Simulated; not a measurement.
# Bands by layer and vacuum level of the (111) face of fcc Sr (6-atom slab), part 2 of 2

Wanted: the bands by layer, the work function or ionisation potential, and valence spectra of the (111) face of fcc Sr (6-atom slab).

DFT, PBEsol, plane-wave PAW, default files, scalar-relativistic.

So far, work function, upper face (eV): step 2 (relaxation) 2.59.

## 3. Layer-resolved bands, DOS and potential (continued)

A(k,E), top over k along the path and E. Zero: Fermi level.

Values in eV⁻¹, 12 rows by 16 columns, each cell a mean:
```
0.27 0.60 1.09 1.11 1.15 1.92 2.05 2.03 1.55 0.98 1.15 1.25 1.27 1.03 0.48 0.26
1.79 1.12 0.84 1.22 1.07 0.56 0.50 0.52 0.79 1.22 1.02 0.72 0.70 0.81 1.43 1.82
1.54 1.69 1.38 0.79 0.75 0.82 0.85 0.84 0.79 0.74 1.01 1.41 1.46 1.42 1.31 1.47
0.62 0.57 0.42 0.36 0.19 0.09 0.08 0.08 0.13 0.26 0.43 0.60 0.84 0.93 0.94 0.67
0.05 0.23 0.49 0.40 0.32 0.29 0.24 0.27 0.30 0.37 0.46 0.50 0.29 0.19 0.07 0.05
0.02 0.02 0.15 0.44 0.47 0.36 0.36 0.35 0.42 0.48 0.34 0.07 0.03 0.02 0.02 0.02
0.01 0.01 0.02 0.07 0.30 0.47 0.48 0.49 0.39 0.17 0.03 0.01 0.01 0.01 0.01 0.01
0.01 0.01 0.01 0.01 0.02 0.06 0.11 0.09 0.03 0.02 0.01 0.01 0.01 0.01 0.01 0.01
0.00 0.01 0.01 0.01 0.01 0.01 0.01 0.01 0.01 0.01 0.01 0.01 0.01 0.01 0.00 0.00
0.00 0.00 0.00 0.00 0.01 0.01 0.01 0.01 0.01 0.00 0.00 0.00 0.00 0.00 0.00 0.00
0.00 0.00 0.00 0.00 0.00 0.00 0.00 0.00 0.00 0.00 0.00 0.00 0.00 0.00 0.00 0.00
0.00 0.00 0.00 0.00 0.00 0.00 0.00 0.00 0.00 0.00 0.00 0.00 0.00 0.00 0.00 0.00
```
Columns: k along the path (Å⁻¹) from 0 to 2.30; rows upwards: E (eV) from -7.7 to 2.34.

A(k,E), middle over k along the path and E. Zero: Fermi level.

Ten even steps from '0' (0.00 eV⁻¹) to '9' (2.17 eV⁻¹), each cell a mean:
```
000111233579998533333333310000
000123224432113442221111222100
224543454221112235433333333332
765566532111111122455432335667
666543221111111112234555555566
864321100000000000012222223479
122111110000000001111234445531
002210111110001111111233332000
000121001111111110012210000000
000011210001110001122000000000
000001112100000111110000000000
000000011112222111100000000000
000000001111111110000000000000
000000000000110000000000000000
000000000000000000000000000000
000000000000000000000000000000
000000000000000000000000000000
000000000000000000000000000000
000000000000000000000000000000
000000000000000000000000000000
000000000000000000000000000000
000000000000000000000000000000
```
Columns: k along the path (Å⁻¹) from 0 to 2.30; rows upwards: E (eV) from -7.7 to 2.34.

Peaks of A(k,E) at the labelled points: for each region the eleven nearest the zero at most, each over 6 % of that point's highest, and the highest may be left out; weight and spread sum the levels within three half widths or 0.3 eV, so near peaks share levels. Peaks of the spectral function, the first 40 of 72 rows:

```
point  weight on  E (eV)  A (1/eV)  weight near the peak  rms spread of levels (eV)
    K      total    -0.2     15.99                     9                      0.138
    K      total    0.08     13.65                    10                      0.195
    K      total    0.32     9.866                     6                      0.169
    K      total    0.54       7.4                     6                      0.217
    K      total    0.86     11.12                     5                       0.11
    K      total    0.94     10.94                     7                      0.188
    K      total     1.2     7.899                     4                      0.126
    K        top    -0.2     2.083                 1.206                      0.141
    K        top    0.08     1.934                 1.282                      0.189
    K        top    0.32     1.357                 0.902                      0.188
    K        top    0.68     1.596                 1.391                      0.167
    K        top    0.96      2.94                 1.916                      0.187
    K        top     1.2     2.758                 1.412                      0.125
    K     middle   -0.22     2.374                 1.138                      0.147
    K     middle    0.08     3.316                 1.592                      0.159
    K     middle    0.84     2.282                 0.938                      0.097
    Γ      total    -3.4     3.953                     2                      0.112
    Γ      total   -2.96     3.594                     1                          0
    Γ      total   -2.44     3.483                     1                          0
    Γ      total   -1.82     3.479                     1                          0
    Γ      total   -1.32     3.412                     1                          0
    Γ      total    0.26     5.016                     3                      0.166
    Γ      total    0.54     4.094                     2                      0.133
    Γ      total    1.04     3.877                     1                          0
    Γ      total    1.44     4.098                     1                          0
    Γ      total    2.12     19.54                    12                      0.115
    Γ      total    2.28     22.34                    12                      0.115
    Γ        top   -3.38     0.701                 0.265                        0.1
    Γ        top   -2.96     0.874                 0.251                          0
    Γ        top   -2.44     0.807                 0.235                          0
    Γ        top   -1.82     0.632                 0.183                          0
    Γ        top   -1.32     0.362                 0.098                          0
    Γ        top    0.28       1.6                 0.827                      0.148
    Γ        top    0.54     0.889                 0.564                      0.127
    Γ        top    1.04      0.76                 0.194                          0
    Γ        top    1.44      0.76                 0.181                          0
    Γ        top    2.12     4.623                 2.077                      0.094
    Γ     middle   -3.62     0.806                 0.261                      0.055
    Γ     middle   -2.96     0.837                 0.251                          0
    Γ     middle   -2.44     0.293                 0.075                          0
```

The DOS has structure finer than the step of the table below, so its rows give means over 1 eV, whole bins alone (the curve runs from -20.9 to 2.08 eV). Peaks (eV: height): total -18.5: 70.5, 0.6: 18.1; Sr 4d* 0.6: 17.6; Sr 5s -1.8: 3.45, -0.8: 4.44; Sr 5p -2.3: 0.0366, -1.8: 0.0483, -1.3: 0.0459; Sr 4p -18.5: 70.3.

* holds the states left over by the projection beside any projected weight of its own. The DOS by E, zero at the Fermi level; means over each step; values in states/eV/cell:

| E (eV) | total | Sr 4d* | Sr 5s | Sr 5p | Sr 4p |
| --- | --- | --- | --- | --- | --- |
| -20 | 0 | 0 | 0 | 0 | 0 |
| -19 | 23.1 | 0 | 0.0663 | 0 | 23.1 |
| -18 | 12.9 | 0 | 0.0276 | 0 | 12.8 |
| -17 | 0 | 0 | 0 | 0 | 0 |
| -16 | 0 | 0 | 0 | 0 | 0 |
| -15 | 0 | 0 | 0 | 0 | 0 |
| -14 | 0 | 0 | 0 | 0 | 0 |
| -13 | 0 | 0 | 0 | 0 | 0 |
| -12 | 0 | 0 | 0 | 0 | 0 |
| -11 | 0 | 0 | 0 | 0 | 0 |
| -10 | 0 | 0 | 0 | 0 | 0 |
| -9 | 0 | 0 | 0 | 0 | 0 |
| -8 | 0 | 0 | 0 | 0 | 0 |
| -7 | 0 | 0 | 0 | 0 | 0 |
| -6 | 0 | 0 | 0 | 0 | 0 |
| -5 | 0 | 0 | 0 | 0 | 0 |
| -4 | 0.0718 | 9.5e-5 | 0.0715 | 2.5e-4 | 0 |
| -3 | 1.32 | 0.00881 | 1.29 | 0.0141 | 0 |
| -2 | 2.77 | 0.102 | 2.63 | 0.0365 | 0 |
| -1 | 5.12 | 0.951 | 4.14 | 0.0318 | 0 |
| 0 | 9.20 | 7.64 | 1.56 | 0.00597 | 0 |
| 1 | 12.6 | 12.3 | 0.211 | 0.00253 | 0 |

Simulated valence spectra by photon energy, shown to 13 eV, since a deeper line would dwarf them at some energies; the 100 % can be that line's tail at the edge; this run's widths, added to any smearing of the DOS itself: Gaussian 0.45 eV, Lorentzian 0.2 eV plus 0.03 an eV of depth. Table of intensity by binding energy, zero at the Fermi level; values in % of the maximum within 13 eV:

```csv
binding energy (eV),21.2 eV,150 eV,1486.7 eV,8047.8 eV
-1.0,2.58,3.46,4.84,3.54
-0.5,10.5,10.8,11.1,6.97
0.0,78.7,73.2,63.3,35.0
0.5,85.0,95.4,99.7,85.9
1.0,42.7,66.7,87.6,99.6
1.5,18.2,42.8,65.7,84.5
2.0,7.76,28.4,48.2,65.3
2.5,3.74,19.8,35.9,49.5
3.0,1.93,13.0,24.9,33.8
3.5,0.967,6.65,13.7,17.1
4.0,0.491,2.90,6.58,6.27
4.5,0.330,2.14,5.26,4.10
5.0,0.249,1.97,5.11,3.65
5.5,0.196,1.94,5.21,3.54
6.0,0.160,1.97,5.45,3.59
6.5,0.132,2.05,5.79,3.73
7.0,0.112,2.17,6.20,3.94
7.5,0.0958,2.32,6.70,4.21
8.0,0.0830,2.50,7.29,4.54
8.5,0.0726,2.72,7.98,4.94
9.0,0.0641,2.98,8.79,5.42
9.5,0.0570,3.28,9.74,5.99
10.0,0.0510,3.65,10.9,6.67
10.5,0.0459,4.10,12.2,7.49
11.0,0.0416,4.63,13.9,8.48
11.5,-,5.28,15.9,9.68
12.0,-,6.09,18.3,11.2
12.5,-,7.11,21.5,13.1
```

Maxima picked by a test of local sharpness, so broad peaks and shoulders can be missing; peaks within 0.45 eV of a curve's cut are left out. Valence peaks, by row:

```csv
photon energy (eV),binding energy (eV),height (% of the maximum within 13 eV),main shell,its share (%)
21.2,0.25,100,Sr 4d*,98.72
150,18.65,1335,Sr 4p,99.96
150,0.3,100,Sr 4d*,77.63
1487,18.6,4056,Sr 4p,99.98
1487,0.55,100,Sr 5s,55.21
8048,18.6,2467,Sr 4p,99.94
8048,0.9,100,Sr 5s,95.58
```

From the Fermi level. Planar mean, electrostatic potential against z:

z (Å), planar mean, electrostatic potential (eV) and a bar from the least value:
```
        0        2.6 ##############################
        1        2.6 ##############################
        2        2.6 ##############################
        3        2.6 ##############################
        4        2.4 ##############################
        5        1.7 ############################
        6       -2.3 #####################
        7      -13.7 #
        8        0.1 ##########################
        9        0.3 ##########################
       10      -13.2 ##
       11       -2.0 ######################
       12        1.3 ############################
       13       -6.8 #############
       14       -7.9 ###########
       15        1.4 ############################
       16       -0.3 #########################
       17      -14.3 
       18       -0.9 ########################
       19        1.1 ###########################
       20       -9.4 #########
       21       -5.2 ################
       22        1.3 ############################
       23       -3.7 ###################
       24      -11.5 #####
       25        0.3 ##########################
       26        2.2 #############################
       27        2.5 ##############################
       28        2.6 ##############################
       29        2.6 ##############################
       30        2.6 ##############################
```

Sums over each group's atoms; left-over states aren't shared out by site. Site centres, by row:

```csv
group,element,shell,occupied states,centre of occupied part (eV),centre up to the window's top (eV)
layer 1,Sr,5s,1.569,-1.569,-1.4
layer 1,Sr,4p,5.986,-18.86,-18.86
layer 1,Sr,5p,0.01171,-1.639,-1.524
layer 2,Sr,5s,1.575,-1.678,-1.563
layer 2,Sr,4p,5.982,-18.45,-18.45
layer 2,Sr,5p,0.01639,-1.754,-1.631
layer 3,Sr,5s,1.569,-1.657,-1.538
layer 3,Sr,4p,5.983,-18.53,-18.53
layer 3,Sr,5p,0.01538,-1.72,-1.598
other layers,Sr,5s,4.713,-1.635,-1.499
other layers,Sr,4p,17.95,-18.61,-18.61
other layers,Sr,5p,0.04348,-1.711,-1.59
```

Recipe: projected DOS times atomic cross section and asymmetry factor (unpolarised light, 54.7° from the beam), occupied states only, Fermi edge at 300 K, a Lorentzian width of 0.2 eV growing by 0.03 eV per eV of binding energy, and a resolution of 0.45 eV. Each atom is damped by exp[−depth/(λ cos θ)], θ = 30° from the normal, λ from the universal curve. Curves are cut 10 eV under the photon energy, above any shell that the free atom's threshold puts out of reach, or at the lower edge of the window: 11.2 eV at 21.2 eV, 20.9 eV at 150 eV, 20.9 eV at 1486.7 eV and 20.9 eV at 8047.8 eV. A star in tables and legends marks shells that hold the states left over by the projection (5.5 % of the filled ones), a stand-in for orbitals that the files don't project on. Matrix elements of the solid and inelastic losses aren't modelled, nor non-dipole terms, which matter above 3 keV.

How the area divides among the shells (%):

```
 shell  21.2 eV  150 eV  1486.7 eV  8047.8 eV
 Sr 5s      4.1     3.5        2.3        5.6
 Sr 4p      0.0    92.3       96.7       94.2
Sr 4d*     95.8     4.2        1.0        0.2
```

Regions along c: top from 22.0 to 27.7 Å, middle from 13.6 to 16.9 Å. The middle region lies between layers and holds no atom.

States with weight above 0.08 nearest the zero at K of the zone, within the window kept, -3.6 to 2.4 eV (levels that the program groups as degenerate share a row):

```
E (eV)  weight, total  weight, top  weight, middle
 -0.28           1.00         0.16            0.17
 -0.22           2.00         0.13            0.45
 -0.21           1.00         0.23            0.04
 -0.10           2.00         0.26            0.07
  0.08           2.00         0.29            0.42
  0.10           1.00         0.14            0.52
  0.32           2.00         0.23            0.10
  0.53           1.00         0.24            0.09
  0.67           1.00         0.21            0.20
  0.84           2.00         0.30            0.55
```

States with weight above 0.08 nearest the zero at Γ of the zone, within the window kept, -3.6 to 2.4 eV (levels that the program groups as degenerate share a row):

```csv
E (eV),"weight, total","weight, top","weight, middle"
-1.82,1.00,0.18,0.16
-1.31,1.00,0.10,0.19
0.15,1.00,0.26,0.12
0.29,1.00,0.37,0.04
0.55,1.00,0.20,0.17
1.03,1.00,0.19,0.16
1.43,1.00,0.18,0.16
2.02,1.00,0.14,0.09
2.09,2.00,0.47,0.23
2.12,2.00,0.73,0.06
```

States with weight above 0.08 nearest the zero at M of the zone, within the window kept, -3.6 to 2.4 eV (levels that the program groups as degenerate share a row):

```
E (eV)  weight, total  weight, top  weight, middle
 -0.72           1.00         0.14            0.27
 -0.67           1.00         0.27            0.02
 -0.66           1.00         0.18            0.13
  0.05           1.00         0.08            0.29
  0.13           1.00         0.21            0.07
  0.26           1.00         0.20            0.09
  0.35           1.00         0.01            0.42
  0.35           1.00         0.09            0.09
  0.60           1.00         0.49            0.00
  0.60           1.00         0.49            0.00
```

The largest force component on a free atom is 0.022 eV/Å, so the atoms are at rest for these settings too. At the Fermi level the DOS is 7.92 states/eV a cell.

## 4. Other settings: crystal.symmetry = {"detect": false}

This step: DFT, PBEsol, plane-wave PAW, default files, scalar-relativistic; changed: crystal.symmetry = {"detect": false}.

Some settings are changed to see whether the read-outs move.

input.yaml

```yaml
crystal:
  lattice:
    - [4.3025326315, 0.0, 0.0]
    - [2.1512663157, 3.7261025595, 0.0]
    - [0.0, 0.0, 30.5650159147]
  atoms:
    - { symbol: Sr, position: [0.0, 0.0, 0.7754091339] }
    - { symbol: Sr, position: [0.3333333333, 0.3333333333, 0.6671922883] }
    - { symbol: Sr, position: [0.6666666667, 0.6666666667, 0.557467714] }
    - { symbol: Sr, position: [1.0, 0.0, 0.442532286] }
    - { symbol: Sr, position: [0.3333333333, 0.3333333333, 0.3328077117] }
    - { symbol: Sr, position: [0.6666666667, 0.6666666667, 0.2245908661] }
  symmetry: { detect: false }
kpoints:
  mp_grid: { grid: [12, 12, 1] }
scf:
  occupations: { method: fermi_dirac, width: 0.05 }
  n_extra_bands: 18
hamiltonian:
  xc: pbesol
  pseudopotentials: { kind: paw }
output:
  forces: true
  write_potential: true
  volumetric_format: []
  dos:
    projected: true
    de: 0.05
    e_range: [-30, 12]
    method: { smearing: { sigma: 0.15, scheme: gaussian } }
```

The run is started by

```
$ dft run input.yaml --threads 4 --pin off --max-ram 10240MiB --backend cpu --events-out ev --progress --plain --runs-dir out
```

Numbers of over 12 decimals in the logs are rounded to 6 here.

Output:

```text
[...]
Crystal: 6 atoms, lattice volume = 490.008 Å³
Basis set: ecut = 420 eV, 9517 PW (Γ), exchange–correlation on 60×60×432 points (8 copies of the dense FFT grid, shifted against one another)
Bands: 48, of which v1, the nominal top of the filled ones, is band 30 counted from 1 (29 counted from 0)
Symmetry: 1 space group operations
k-points: 74 of 144 (time reversal used)
[...]
SCF iter   1: F=—  HF=-20952.584784 eV  |F-HF|=—  |Δ(HF+E_count)|=         —  Δρ=2.86e-3  dr2=2.88e0  ethr=1.77e-3  ⟨swp⟩=12.6  Hψ=24155  notcnv=0  defer=74
[...]
SCF iter   8: F=-20952.522577 eV  HF=-20952.522577 eV  |F-HF|=9.45e-9  |Δ(HF+E_count)|=   1.60e-9  Δρ=6.96e-7  dr2=8.77e-9  ethr=1.67e-10  ⟨swp⟩=11.0  Hψ=23935  notcnv=0
SCF 1 converged in 8 iterations: F = -20952.522577 eV  dr2 = 8.77e-9
[...]
SCF converged after 8 iterations
Free energy (F): -20952.522577 eV
[...]
Internal energy: -20952.460605 eV  (E = F + TS)
E sigma→0 (E₀):  -20952.491591 eV
Entropy (-TS):   -0.061972 eV (-10.329 meV/atom)
Fermi energy:    2.606737 eV
[...]
--- Forces (eV/Å), atoms counted from 1 ---
  atom   1  Sr     0.00000000     0.00000002    -0.00516003
  atom   2  Sr     0.00000001    -0.00000001     0.02151995
  atom   3  Sr     0.00000001     0.00000001    -0.11418129
  atom   4  Sr    -0.00000001    -0.00000001     0.11418127
  atom   5  Sr    -0.00000001     0.00000000    -0.02152000
  atom   6  Sr    -0.00000001    -0.00000000     0.00516005
  max |Σ_I F_I| component: 5.28e-8 eV/Å
--- Band table (eV; the first three rows and the last of 74) ---
  k-point 0: bands = [... 26 lower, -0.3572, 0.1610, 0.7857, 1.2947, 2.7607, 2.8931, 3.1589, 3.6376, ... 14 higher]
  k-point 1: bands = [... 26 lower, -0.2641, 0.2523, 0.8758, 1.3903, 2.7654, 2.9199, 3.1769, 3.6297, ... 14 higher]
  k-point 2: bands = [... 26 lower, 0.0056, 0.5148, 1.1318, 1.6599, 2.7696, 2.9886, 3.2299, 3.5921, ... 14 higher]
  k-point 73: bands = [... 26 lower, 1.7561, 1.8900, 1.9356, 1.9430, 2.6543, 2.7406, 2.8703, 2.9583, ... 14 higher]
```

The job ended after 28 s (4 threads of AMD EPYC 9R14 (Zen 4), shared host; peak memory 1.7 GiB).

This step gave:

```
symmetry operations                            : 1
share of occupied states in no projected shell : 0.0549 of the occupied states in the window
```

The work function move by 0.00 eV at most against the base run, and the converged energy is the same to the last digits.

## 5. Results

```yaml
work_function: 2.60 eV
```

In words: The Fermi level of the (111) face of fcc Sr (6-atom slab) lies 2.60 eV below the vacuum. These regions are too coarse for a count of the upper face's surface states. At 21.2 eV the valence spectrum has its highest listed peak within 10.8 eV at 0.2 eV (Sr 4d*). At 1486.7 eV the valence spectrum has its highest listed peak within 13 eV at 0.6 eV (Sr 5s), and the deeper Sr 4p line at 18.6 eV is higher still (without the spin–orbit splitting that a measurement shows). The shell named is the one with most of the intensity, cross sections included, not always the one with most states there. Small or evenly spaced maxima in the DOS and spectra can be ripples of the k-mesh or the slab's few quantum-well levels.

[Logs are printed without paths, hosts, clocks, repeated set-up lines and the standing remarks that a program may print on its own settings, such as how far it seeks lower states.]

[Hosts, paths, dates, database ids (printed as entryN), source tags and the programs' standing remarks are cut or masked in the printed files.]

[Maps of the electrostatic potential energy from the program leave out the sawtooth potential of an applied field or a dipole correction, so their vacuum need not be flat; work functions include it.]
